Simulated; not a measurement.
# Effective band structure of PrPdSb

Wanted: the spectral function A(k,E) of PrPdSb along the parent's path. Spin–orbit coupling is left out of the bands unless a step names it.

Method: DFT, LDA+U, plane-wave PAW, default files, scalar-relativistic.

In doubt: a part-filled 4f shell, where there is one, can sit in one of many states, so energies may not be the lowest and differences between runs may mislead; derivatives with an open 4f shell can jump between states, which bears on forces and vibrations.

**1. The starting structure**

Symmetry: P6_3/mmc, No. 194, hexagonal system. Conventional cell: a = 4.598 Å, b = 4.598 Å, c = 8.153 Å, α = 90.00°, β = 90.00°, γ = 120.00°. Nearest to Pr lie 6 Sb at 3.35 Å and 6 Pd at 3.35 Å. Nearest to Sb lie 3 Pd at 2.65 Å and 6 Pr at 3.35 Å. Pd has 3 Sb at 2.65 Å and 6 Pr at 3.35 Å nearest. Farther neighbours are not listed.

**2. Unfolding onto the small cell**

The supercell folds the bands of 2 small cells together. Projecting each state on the small cell's wave vectors undoes that and gives the initial-state part of what angle-resolved photoemission maps, without matrix elements.

Input file input.yaml:

```yaml
crystal:
  lattice:
    - [4.5976459651, 0.0, 0.0]
    - [-2.2988229825, 3.9816782034, 0.0]
    - [0.0, 0.0, 8.15274054]
  atoms:
    - { symbol: Pr, position: [0.0, 0.0, 0.0], spin: 2.0 }
    - { symbol: Pr, position: [0.0, 0.0, 0.5], spin: 2.0 }
    - { symbol: Sb, position: [0.6666666667, 0.3333333333, 0.25] }
    - { symbol: Sb, position: [0.3333333333, 0.6666666667, 0.75] }
    - { symbol: Pd, position: [0.6666666667, 0.3333333333, 0.75] }
    - { symbol: Pd, position: [0.3333333333, 0.6666666667, 0.25] }
magnetization:
  spin_polarized: true
kpoints:
  mp_grid: { grid: [12, 12, 4] }
  band_path:
    path:
      - [[0.0, 0.0, 0.0], [0.5, 0.0, 0.0], [0.333333, 0.333333, 0.0], [0.0, 0.0, 0.0], [0.0, 0.0, 0.5], [0.5, 0.0, 0.5], [0.333333, 0.333333, 0.5], [0.0, 0.0, 0.5]]
      - [[0.5, 0.0, 0.5], [0.5, 0.0, 0.0]]
      - [[0.333333, 0.333333, 0.5], [0.333333, 0.333333, 0.0]]
    npoints: 5
scf:
  occupations: { method: fermi_dirac, width: 0.05 }
  n_extra_bands: 10
hamiltonian:
  xc: lda
  pseudopotentials: { kind: paw }
  hubbard: [{ species: Pr, l: f, u_eff: 6 }]
output:
  forces: true
  stress: true
  dos:
    projected: true
    de: 0.05
    e_range: [-30, 12]
    nscf_kmesh: { grid: [12, 12, 6] }
  fatbands: true
  eigenstates:
    kpoints:
      - [0.0, 0.0, 0.0]
      - [0.05, 0.0, 0.0]
      - [0.1, 0.0, 0.0]
      - [0.15, 0.0, 0.0]
      - [0.2, 0.0, 0.0]
      - [0.25, 0.0, 0.0]
      # [... 29 more points ...]
      - [0.0, 0.0, -0.2]
      - [0.0, 0.0, -0.1]
    e_range: [-9.0, 4.0]
    unfold: { supercell_matrix: [[1, 0, 0], [0, 1, 0], [0, 0, 2]] }
```

Started as:

```
dft run input.yaml --threads 4 --pin off --max-ram 10240MiB --backend cpu --events-out ev --progress --plain --runs-dir out
```

Numbers of over 12 decimals in the logs are rounded to 6 here.

Output:

```text
Warning: the band count 56 (scf.n_extra_bands) hosts the net moment |M| = 4.0000 μB (N_el = 92) but caps the reachable moment at 2·n_bands − N_el = 20.0000 μB, below the 58 bands that the automatic rule leaves for it — a moment growing past the seed, or the majority channel's smearing tail, pins there with fewer empty majority states than that count leaves; raise or omit scf.n_extra_bands unless the cap is intended
Pr: projections on atomic orbitals take those of the free atom [Kr 4d10] 4f3 5s2 5p6 5d0 6s2, of charge +0.00 (hamiltonian.pseudopotentials.projection_atoms); the dataset's partial waves leave at most 1.4e-3 of an orbital's norm unspanned inside its sphere
Sb: projections on atomic orbitals take those of the free atom [Kr] 4d10 5s2 5p3, of charge +0.00 (hamiltonian.pseudopotentials.projection_atoms); the dataset's partial waves leave at most 3.6e-6 of an orbital's norm unspanned inside its sphere
Pd: projections on atomic orbitals take those of the free atom [Ar 3d10] 4s2 4p6 4d10, of charge +0.00 (hamiltonian.pseudopotentials.projection_atoms); the dataset's partial waves leave at most 1.0e-5 of an orbital's norm unspanned inside its sphere
scf.n_extra_bands = 10 over 46 filled bands (N_el = 92.0): the run solves 56 bands
Engine: dft, x86_64-unknown-linux-gnu
Pseudopotentials: kind: paw
Pseudopotential: Pr, paw, valence charge 13, recommended cutoff 420 eV (normal), Pr.paw
Pseudopotential: Sb, paw, valence charge 15, recommended cutoff 420 eV (normal), Sb.paw
Pseudopotential: Pd, paw, valence charge 18, recommended cutoff 420 eV (normal), Pd.paw
Functional definition: SPW92
  exchange = slater_x
  correlation = pw_c
Crystal: 6 atoms, lattice volume = 149.247 Å³
Basis set: ecut = 420 eV, 2925 PW (Γ)
Bands: 68, of which v1, the nominal top of the filled ones, is band 46 counted from 1 (45 counted from 0)
Symmetry: 24 space group operations
Space group: P63/mmc (ITA 194), of the structure as read, at distance tolerance 5.3e-5 Å
Magnetic group: BNS 194.263 (UNI 1493), of the structure as read, at distance tolerance 5.3e-5 Å
k-points: 57 of 576
Non-local potential: Pr, projectors of the file, l = 0: 3, l = 1: 2, l = 2: 2, l = 3: 3
Non-local potential: Sb, projectors of the file, l = 0: 2, l = 1: 2, l = 2: 2, l = 3: 2
Non-local potential: Pd, projectors of the file, l = 0: 2, l = 1: 2, l = 2: 2, l = 3: 1
PAW form: soft (Blöchl's): semilocal exchange-correlation on the pseudo side does not see the compensation charge
PAW frozen core: Pr, regenerated for the run's functional, and the local potential with it (the file was generated under x = pbe(κ = 0.804, μ = 0.219515), c = pbe(β = 0.066725))
PAW frozen core: Sb, regenerated for the run's functional, and the local potential with it (the file was generated under x = pbe(κ = 0.804, μ = 0.219515), c = pbe(β = 0.066725))
PAW frozen core: Pd, regenerated for the run's functional, and the local potential with it (the file was generated under x = pbe(κ = 0.804, μ = 0.219515), c = pbe(β = 0.066725))
PAW one-centre angular grid: Pr, 590 points (default); XC on 64 Gauss nodes
PAW one-centre angular grid: Sb, 590 points (default); XC on 64 Gauss nodes
PAW one-centre angular grid: Pd, 590 points (default); XC on 64 Gauss nodes
Initial density: superposition of atomic densities (chi_scale 0.1, normalization cell, long waves kept (reshape's long-wave potential 0.00 eV rms))
Initial wavefunctions: pseudopotential atomic-orbital guess
Functional: x = slater, c = lda
SCF iter   1: F=—  HF=-39905.077481 eV  |F-HF|=—  |Δ(HF+E_count)|=         —  Δρ=2.20e-1 (↑2.20e-1 ↓2.15e-1)  dr2=6.00e2  dr2_m=7.43e-1  M=4.419 μB ∫|m|=4.705 μB  β_m=0.30  ethr=3.10e-3  ⟨swp⟩=5.9  Hψ=27640  notcnv=0  defer=72
preconditioner: auto → Kerker (q_TF=auto, 2.517 Å⁻¹)  [metal: Δε(μ)=0.002 eV  Ē_g=5.668 eV  σ=0.050 eV  W_gap=0.01  n_scr=36 (ndim 8)  ℏωp=19.2 eV  f_vac=0.000  D(μ)=8.31/eV (n_scr^D=86)]
spin=Collinear: Kerker preconditioning applied to the charge; magnetization (m = ρ↑ − ρ↓) channel mixes plain (no charge-response kernel on spin).
SCF iter   2: F=—  HF=-39871.769044 eV  |F-HF|=—  |Δ(HF+E_count)|=    3.33e1  Δρ=5.57e-2 (↑5.57e-2 ↓5.50e-2)  dr2=1.63e1  dr2_m=3.69e-1  M=4.035 μB ∫|m|=4.129 μB  β_m=0.28  ethr=3.10e-3  ⟨swp⟩=3.1  Hψ=21229  notcnv=0
SCF iter   3: F=—  HF=-39869.226399 eV  |F-HF|=—  |Δ(HF+E_count)|=    2.54e0  Δρ=3.02e-2 (↑3.02e-2 ↓2.97e-2)  dr2=4.15e0  dr2_m=2.27e-1  M=4.068 μB ∫|m|=4.164 μB  β_m=0.63  ethr=3.10e-3  ⟨swp⟩=2.1  Hψ=15505  notcnv=0
SCF iter   4: F=—  HF=-39868.559650 eV  |F-HF|=—  |Δ(HF+E_count)|=   6.67e-1  Δρ=6.56e-3 (↑6.56e-3 ↓6.35e-3)  dr2=2.55e-1  dr2_m=1.48e-2  M=4.141 μB ∫|m|=4.251 μB  β_m=0.81  ethr=3.10e-3  ⟨swp⟩=2.6  Hψ=16319  notcnv=0  defer=2
SCF iter   5: F=—  HF=-39868.553294 eV  |F-HF|=—  |Δ(HF+E_count)|=   6.36e-3  Δρ=1.56e-3 (↑1.56e-3 ↓1.32e-3)  dr2=2.61e-2  dr2_m=8.77e-5  M=4.137 μB ∫|m|=4.274 μB  β_m=0.84  ethr=2.77e-4  ⟨swp⟩=2.6  Hψ=11345  notcnv=0
SCF iter   6: F=—  HF=-39868.565467 eV  |F-HF|=—  |Δ(HF+E_count)|=   1.22e-2  Δρ=1.30e-3 (↑1.30e-3 ↓9.67e-4)  dr2=1.90e-2  dr2_m=5.62e-5  M=4.138 μB ∫|m|=4.292 μB  β_m=0.92  ethr=2.84e-5  ⟨swp⟩=1.5  Hψ=8615  notcnv=0
SCF iter   7: F=—  HF=-39868.564768 eV  |F-HF|=—  |Δ(HF+E_count)|=   6.99e-4  Δρ=8.29e-4 (↑8.29e-4 ↓7.74e-4)  dr2=9.47e-3  dr2_m=2.57e-6  M=4.135 μB ∫|m|=4.294 μB  β_m=0.92  ethr=2.06e-5  ⟨swp⟩=1.5  Hψ=8515  notcnv=0
SCF iter   8: F=—  HF=-39868.564734 eV  |F-HF|=—  |Δ(HF+E_count)|=   3.40e-5  Δρ=5.62e-4 (↑5.62e-4 ↓5.10e-4)  dr2=4.45e-3  dr2_m=1.44e-6  M=4.134 μB ∫|m|=4.295 μB  β_m=0.83  ethr=1.03e-5  ⟨swp⟩=1.0  Hψ=7752  notcnv=0
SCF iter   9: F=—  HF=-39868.565582 eV  |F-HF|=—  |Δ(HF+E_count)|=   8.49e-4  Δρ=4.42e-4 (↑4.42e-4 ↓3.17e-4)  dr2=2.17e-3  dr2_m=1.20e-5  M=4.134 μB ∫|m|=4.302 μB  β_m=0.80  ethr=4.84e-6  ⟨swp⟩=1.0  Hψ=7754  notcnv=0
SCF iter  10: F=—  HF=-39868.565249 eV  |F-HF|=—  |Δ(HF+E_count)|=   3.34e-4  Δρ=2.39e-4 (↑2.39e-4 ↓7.17e-5)  dr2=2.06e-4  dr2_m=1.65e-5  M=4.131 μB ∫|m|=4.300 μB  β_m=0.68  ethr=2.36e-6  ⟨swp⟩=2.3  Hψ=12652  notcnv=0
[...]
Bands: 56, of which v1, the nominal top of the filled ones, is band 46 counted from 1 (45 counted from 0)
Symmetry: 8 space group operations
k-points: 129 of 576
Initial density: handed on by an earlier stage of this run
[...]
iteration 1: the SCF starts in the orbital order of the open f shells that the search before it chose, by its bands or by converging an SCF in each of two, with that order's moments; the next order that was found lies 4 meV higher
preconditioner: auto → Kerker (q_TF=auto, 2.517 Å⁻¹)  [metal: Δε(μ)=0.044 eV  Ē_g=9.169 eV  σ=0.050 eV  W_gap=0.21  n_scr=36 (ndim 8)  ℏωp=21.9 eV  f_vac=0.000  D(μ)=1.39/eV (n_scr^D=2)]
spin=Collinear: Kerker preconditioning applied to the charge; magnetization (m = ρ↑ − ρ↓) channel mixes plain (no charge-response kernel on spin).
[...]
SCF iter  75: F=—  HF=-39868.604058 eV  |F-HF|=—  |Δ(HF+E_count)|=   1.43e-5  Δρ=6.03e-6 (↑6.03e-6 ↓2.88e-6)  dr2=6.49e-8  dr2_m=1.01e-8  M=4.135 μB ∫|m|=4.297 μB  β_m=0.10  ethr=4.06e-12  ⟨swp⟩=10.2  Hψ=77366  notcnv=0
SCF iter  76: F=—  HF=-39868.604066 eV  |F-HF|=—  |Δ(HF+E_count)|=   8.04e-6  Δρ=9.79e-6 (↑9.79e-6 ↓5.47e-6)  dr2=1.73e-7  dr2_m=1.60e-8  M=4.135 μB ∫|m|=4.297 μB  β_m=0.21  ethr=4.06e-12  ⟨swp⟩=9.5  Hψ=73738  notcnv=0
SCF iter  77: F=—  HF=-39868.604075 eV  |F-HF|=—  |Δ(HF+E_count)|=   9.70e-6  Δρ=5.99e-6 (↑5.99e-6 ↓4.54e-6)  dr2=8.47e-8  dr2_m=5.11e-9  M=4.135 μB ∫|m|=4.297 μB  β_m=0.20  ethr=4.06e-12  ⟨swp⟩=5.0  Hψ=76167  notcnv=0
SCF iter  78: F=—  HF=-39868.604086 eV  |F-HF|=—  |Δ(HF+E_count)|=   1.06e-5  Δρ=9.64e-6 (↑9.64e-6 ↓2.07e-6)  dr2=3.98e-8  dr2_m=3.44e-8  M=4.135 μB ∫|m|=4.297 μB  β_m=0.18  ethr=4.06e-12  ⟨swp⟩=10.6  Hψ=78009  notcnv=0  recentre
SCF iter  79: F=—  HF=-39868.604085 eV  |F-HF|=—  |Δ(HF+E_count)|=   7.68e-7  Δρ=9.10e-6 (↑9.10e-6 ↓1.86e-6)  dr2=5.72e-8  dr2_m=2.38e-8  M=4.135 μB ∫|m|=4.297 μB  β_m=0.53  ethr=4.06e-12  ⟨swp⟩=6.8  Hψ=56856  notcnv=0
SCF iter  80: F=—  HF=-39868.604098 eV  |F-HF|=—  |Δ(HF+E_count)|=   1.32e-5  Δρ=1.08e-5 (↑1.08e-5 ↓1.26e-6)  dr2=5.15e-8  dr2_m=4.16e-8  M=4.135 μB ∫|m|=4.297 μB  β_m=0.97  ethr=4.06e-12  ⟨swp⟩=11.4  Hψ=83551  notcnv=0
SCF iter  81: F=—  HF=-39868.604104 eV  |F-HF|=—  |Δ(HF+E_count)|=   5.42e-6  Δρ=1.09e-5 (↑1.09e-5 ↓9.39e-7)  dr2=6.11e-8  dr2_m=3.89e-8  M=4.135 μB ∫|m|=4.297 μB  ethr=4.06e-12  ⟨swp⟩=5.3  Hψ=78647  notcnv=0
Mixer restart at iter 81: flushing history
iteration 81: the SCF's residuals had fallen too slowly under its mixing. It goes on by minimising its free energy, and can end on another state than longer mixing would; under `scf.algorithm: density_mixing` no SCF does so, but by `scf.convergence.dm_fallback`
SCF iter  82: F=-39868.604105 eV  HF=-39868.604105 eV  |F-HF|=6.48e-10  |Δ(HF+E_count)|=   1.59e-6  Δρ=2.63e-6 (↑2.63e-6 ↓2.47e-6)  dr2=2.34e-8  dr2_m=1.98e-9  M=4.135 μB ∫|m|=4.297 μB  ethr=4.06e-12  ⟨swp⟩=7.0  Hψ=124159  notcnv=0
SCF iter  83: F=-39868.604105 eV  HF=-39868.604105 eV  |F-HF|=6.11e-10  |Δ(HF+E_count)|=  1.46e-11  Δρ=2.63e-6 (↑2.63e-6 ↓2.47e-6)  dr2=2.34e-8  dr2_m=1.98e-9  M=4.135 μB ∫|m|=4.297 μB  ethr=4.06e-12  ⟨swp⟩=4.2  Hψ=71174  notcnv=0
SCF 1 converged in 83 iterations: F = -39868.604105 eV  dr2 = 2.34e-8
  greatest PAW one-centre occupation: 0.998 electrons in one spin orbital (limit 2), on the Pd atom at site 5 (counted from 0), in its partial waves of l = 0
NSCF: frozen V_eff on 48 k-points
NSCF: frozen V_eff on 172 k-points
[...]
SCF converged after 94 iterations (11 of them in the search for the orbital order of the open f shells)
Stability not told: the SCF's own minimisation came to no verdict on its close, and a probe of this close did not settle it; the lowest value that the minimisation read is 1.9e-3 (residual 5.4e-5): no lower mode is shown, and none is ruled out
Magnetization: 4.1353 μB (48.0677 up, 43.9323 down)
Absolute magnetization: 4.2910 μB (∫|ρ↑−ρ↓|, with the PAW one-centre terms)
Spin contamination: 0.0131 ħ² per cell (⟨S²⟩ above its minimum at these occupations)
Per-site moments (μB) at R_I (Å): [(2.027875, 1.380508), (2.027875, 1.380508), (-0.015586, 1.094962), (-0.015586, 1.094962), (-0.015478, 1.094962), (-0.015478, 1.094962)]
Free energy (F): -39868.604105 eV
Harris-Foulkes:  -39868.604105 eV  (|F-HF|=6.11e-10)
Internal energy: -39868.586893 eV  (E = F + TS)
E sigma→0 (E₀):  -39868.595499 eV
Entropy (-TS):   -0.017213 eV (-2.869 meV/atom)
Fermi energy:    13.635416 eV
--- Per-component energies (eV) ---
  E_band       = -779.914032
  E_kinetic    = 2141.836498
  E_local      = -9306.745975  (includes V_loc(G=0)·N_el)
  E_nonlocal   = 1301.886695
  E_hartree    = 3938.140324
  E_xc         = -1059.889119
  E_vxc        = -1113.816998  (∫ρ·V_xc dr)
  E_hubbard    = 0.666332  (on-site DFT+U / exact-exchange correction)
  E_vhub       = -11.172459  (the Hubbard potential's part of the band-sum identity)
  E_paw        = -27023.774486  (= ΣΔE_a)
  E_vpaw       = -1668.184328  (= ΣTr[D̂ρ^β])
  E_aug_tail   = 0.000410  (compensation charges beyond the density's cutoff)
  E_ewald      = -9864.327673
  E_core_change = 3.620100  (= ΣΔE_core)
  E_smearing   = -0.017213  (= −TS)
  E_closure    = 0.000000  (closes the sum)
  Σ components = -39868.604105   (vs F -39868.604105, Δ=0.00e0)
--- Forces (eV/Å), atoms counted from 1 ---
  atom   1  Pr     0.00000000     0.00000000    -0.00000000
  atom   2  Pr    -0.00000000     0.00000000     0.00000000
  atom   3  Sb    -0.00000000    -0.00115572     0.00000000
  atom   4  Sb     0.00000000     0.00115572     0.00000000
  atom   5  Pd     0.00000000     0.00088945     0.00000000
  atom   6  Pd    -0.00000000    -0.00088945     0.00000000
  max |Σ_I F_I| component: 1.08e-19 eV/Å
--- Stress (GPa, compression-positive) ---
       -6.125549       0.000000       0.000000
        0.000000      -6.091502       0.000000
        0.000000       0.000000      -4.893966
  P = ⅓ Tr σ = -5.7037 GPa (-57.037 kbar)
--- Band table (eV; the first three rows and the last of 258) ---
  k-point 0 ↑: bands = [... 42 lower, 11.3888, 12.8025, 12.8034, 13.2364, 13.5772, 14.3209, 14.3811, 14.6493, ... 6 higher]
  k-point 1 ↑: bands = [... 42 lower, 11.5523, 12.7784, 13.0129, 13.0156, 13.7812, 14.0279, 14.0500, 14.7257, ... 6 higher]
  k-point 2 ↑: bands = [... 42 lower, 12.0544, 12.0544, 13.4936, 13.4936, 13.5008, 13.5008, 14.3718, 14.3718, ... 6 higher]
  k-point 128 ↓: bands = [... 42 lower, 12.8482, 12.8482, 13.9718, 13.9718, 15.6368, 15.6368, 15.8421, 15.8421, ... 6 higher]
Occupation matrices written to <dir>
```

Elapsed: 13 min, on 4 threads of Intel Xeon Platinum 8259CL at 2.50GHz (Skylake/Cascade Lake), shared host; peak memory 4.2 GiB.

This step gave:

```yaml
free_energy: -39868.6041 eV
energy_at_zero_smearing: -39868.5955 eV
smearing_term_ts: 0.01721 eV
fermi_energy: 13.64 eV
magnetization: 4.135 μB
absolute_magnetization: 4.291 μB
site_moments: 2.028, 2.028, -0.01559, -0.01559, -0.01548, -0.01548 μB
symmetry_operations: 8
pressure: -5.704 GPa
zero_of_energy: Fermi level
share_of_occupied_states_in_no_projected_shell: 0.0057 of the occupied states in the window
dos_at_the_fermi_level: 1.392 states/eV/cell
```

A(k,E), total, spin up over k along the path and E. Zero: Fermi level.

Values in eV⁻¹, 12 rows by 16 columns, each cell a mean:
```
1.82 1.85 1.86 2.09 2.91 3.22 2.73 1.71 2.01 2.31 3.18 3.03 1.90 1.80 1.66 1.92
1.63 1.13 1.40 1.31 0.18 0.17 0.49 1.45 1.56 2.06 1.14 1.10 0.56 0.48 0.45 0.14
2.20 1.87 1.44 0.78 0.36 0.40 1.17 2.12 2.25 0.98 0.55 0.64 1.48 0.95 1.26 1.10
0.39 0.95 0.64 0.90 0.45 0.76 1.36 0.69 0.32 0.81 0.55 0.25 1.05 1.36 0.88 1.12
1.66 1.95 2.50 2.46 3.01 2.91 2.27 1.67 1.57 0.81 1.16 1.63 1.97 2.88 3.15 3.41
1.80 1.78 2.32 2.90 2.70 2.58 1.86 1.80 1.83 2.49 2.04 1.80 1.85 2.43 2.93 2.81
1.68 2.11 1.77 1.46 2.05 1.95 2.14 1.86 1.61 2.04 2.52 2.64 2.80 2.37 2.01 1.61
2.94 2.62 2.57 2.56 2.50 2.56 2.57 2.78 3.00 2.83 3.01 3.04 2.67 2.33 2.20 2.46
0.11 0.10 0.15 0.17 0.10 0.10 0.10 0.10 0.11 0.11 0.11 0.11 0.11 0.12 0.12 0.10
0.04 0.04 0.04 0.04 0.04 0.04 0.04 0.04 0.04 0.04 0.04 0.04 0.04 0.04 0.04 0.04
0.02 0.02 0.02 0.02 0.02 0.02 0.02 0.02 0.02 0.02 0.02 0.02 0.02 0.02 0.02 0.02
0.01 0.01 0.01 0.01 0.01 0.01 0.01 0.01 0.01 0.01 0.01 0.01 0.01 0.01 0.01 0.01
```
Columns: k along the path (Å⁻¹) from 0 to 4.17; rows upwards: E (eV) from -8.70 to 1.09.

A(k,E), total, spin dn over k along the path and E. Zero: Fermi level.

Values in eV⁻¹, 12 rows by 16 columns, each cell a mean:
```
0.6 0.6 0.7 1.1 1.0 1.3 1.4 0.7 0.8 1.3 2.1 1.5 0.4 0.4 0.3 0.3
1.2 0.9 1.1 0.9 0.1 0.1 0.2 1.0 1.2 2.0 0.7 0.8 0.5 0.3 0.3 0.1
2.4 1.8 1.5 0.9 0.4 0.5 1.2 2.2 2.3 0.6 0.5 0.7 1.5 1.0 1.5 1.4
0.3 0.9 0.6 0.8 0.4 0.7 1.3 0.6 0.2 0.9 0.5 0.2 1.0 1.4 0.7 1.0
1.7 1.9 2.5 2.4 3.0 2.9 2.2 1.7 1.7 0.9 1.3 1.7 2.0 2.9 3.1 3.2
1.8 1.7 2.2 2.9 2.8 2.7 1.8 1.8 1.8 2.3 2.0 1.8 1.8 2.4 2.9 2.9
1.4 1.8 1.3 1.0 1.4 1.4 1.8 1.6 1.3 1.9 2.4 2.4 2.5 2.0 1.5 1.1
1.0 0.7 0.8 0.8 0.7 0.7 0.6 0.8 1.0 0.7 1.0 1.1 0.7 0.4 0.4 0.6
0.0 0.0 0.1 0.1 0.0 0.0 0.0 0.0 0.1 0.0 0.1 0.1 0.1 0.1 0.1 0.0
0.0 0.0 0.0 0.0 0.0 0.0 0.0 0.0 0.0 0.0 0.0 0.0 0.0 0.0 0.0 0.0
0.0 0.0 0.0 0.0 0.0 0.0 0.0 0.0 0.0 0.0 0.0 0.0 0.0 0.0 0.0 0.0
0.0 0.0 0.0 0.0 0.0 0.0 0.0 0.0 0.0 0.0 0.0 0.0 0.0 0.0 0.0 0.0
```
Columns: k along the path (Å⁻¹) from 0 to 4.17; rows upwards: E (eV) from -8.70 to 1.09.

Electronic bands along the path, in eV, zero at the Fermi level; # counts the bands kept:

| point | up #21 | up #22 | up #23 | up #24 | down #15 | down #16 | down #17 | down #18 |
| --- | --- | --- | --- | --- | --- | --- | --- | --- |
| Γ | -0.06 | 0.69 | 0.75 | 1.02 | -0.69 | -0.65 | 0.21 | 1.10 |
| 0.60 of the way | -1.06 | -0.90 | 0.04 | 0.78 | -1.87 | -1.53 | -1.06 | -0.83 |
| M | -1.18 | -1.03 | -0.03 | 0.01 | -2.45 | -1.30 | -1.13 | -1.03 |
| 0.60 of the way | -1.34 | -1.24 | 0.47 | 0.80 | -2.22 | -2.19 | -1.26 | -1.19 |
| K | -1.33 | -1.33 | 0.94 | 0.98 | -2.60 | -2.19 | -1.26 | -1.25 |
| 0.40 of the way | -1.47 | -1.06 | 0.55 | 0.66 | -1.83 | -1.70 | -1.43 | -1.05 |
| Γ | -0.06 | 0.69 | 0.75 | 1.02 | -0.69 | -0.65 | 0.21 | 1.10 |
| 0.40 of the way | 0.08 | 0.49 | 0.52 | 1.08 | -0.57 | -0.56 | 0.31 | 0.71 |
| A | -0.13 | -0.13 | 0.74 | 0.74 | -0.02 | -0.02 | 0.00 | 0.00 |
| 0.60 of the way | -1.11 | -1.11 | 0.33 | 0.33 | -1.21 | -1.21 | -1.08 | -1.08 |
| L | -0.81 | -0.81 | 0.01 | 0.01 | -1.89 | -1.89 | -0.77 | -0.77 |
| 0.40 of the way | -0.81 | -0.81 | 0.07 | 0.07 | -2.14 | -2.14 | -0.76 | -0.76 |
| H | -0.81 | -0.81 | 0.23 | 0.23 | -2.70 | -2.70 | -0.75 | -0.75 |
| 0.40 of the way | -0.90 | -0.90 | 0.31 | 0.31 | -1.76 | -1.76 | -0.84 | -0.84 |
| A | -0.13 | -0.13 | 0.74 | 0.74 | -0.02 | -0.02 | 0.00 | 0.00 |
| jump to L | -0.81 | -0.81 | 0.01 | 0.01 | -1.89 | -1.89 | -0.77 | -0.77 |
| 0.60 of the way | -1.18 | -0.96 | -0.01 | 0.00 | -2.38 | -1.30 | -1.12 | -0.95 |
| M | -1.18 | -1.03 | -0.03 | 0.01 | -2.45 | -1.30 | -1.13 | -1.03 |
| jump to H | -0.81 | -0.81 | 0.23 | 0.23 | -2.70 | -2.70 | -0.75 | -0.75 |
| 0.40 of the way | -1.02 | -1.02 | 0.48 | 0.49 | -2.67 | -2.48 | -0.95 | -0.94 |
| K | -1.33 | -1.33 | 0.94 | 0.98 | -2.60 | -2.19 | -1.26 | -1.25 |

Of the projections kept (Pr s, Pr d, Pr f, Sb s, Sb p, Pd d, not projected), the largest for each band there; the rest of the weight can lie on other orbitals:

| point | up #21 | up #22 | up #23 | up #24 | down #15 | down #16 | down #17 | down #18 |
| --- | --- | --- | --- | --- | --- | --- | --- | --- |
| Γ | Pr d 0.74 | Pr f 0.71 | Pr f 0.67 | Pr d 0.76 | Pr d 0.60 | Sb p 0.91 | Pr d 0.74 | Sb p 0.48 |
| M | Sb p 0.70 | Sb p 0.62 | Pr d 0.66 | Pr d 0.82 | Pd d 0.73 | Pd d 0.41 | Sb p 0.71 | Sb p 0.64 |
| K | Pr d 0.36 | Pr d 0.36 | Pr f 0.55 | Pr d 0.49 | Pd d 0.82 | Sb p 0.87 | Sb p 0.36 | Sb p 0.36 |
| Γ | Pr d 0.74 | Pr f 0.71 | Pr f 0.67 | Pr d 0.76 | Pr d 0.60 | Sb p 0.91 | Pr d 0.74 | Sb p 0.48 |
| A | Pr d 0.45 | Pr d 0.45 | Pr d 0.59 | Pr d 0.59 | Pr d 0.43 | Pr d 0.43 | Pr d 0.43 | Pr d 0.43 |
| L | Sb p 0.44 | Sb p 0.44 | Pr d 0.67 | Pr d 0.67 | Sb p 0.43 | Sb p 0.43 | Sb p 0.47 | Sb p 0.47 |

[end of part 1 of 2]

[Logs are printed without paths, hosts, clocks, repeated set-up lines and the standing remarks that a program may print on its own settings, such as how far it seeks lower states.]

[Hosts, paths, dates, database ids (printed as entryN), source tags and the programs' standing remarks are cut or masked in the printed files.]

[Maps of the electrostatic potential energy from the program leave out the sawtooth potential of an applied field or a dipole correction, so their vacuum need not be flat; work functions include it.]
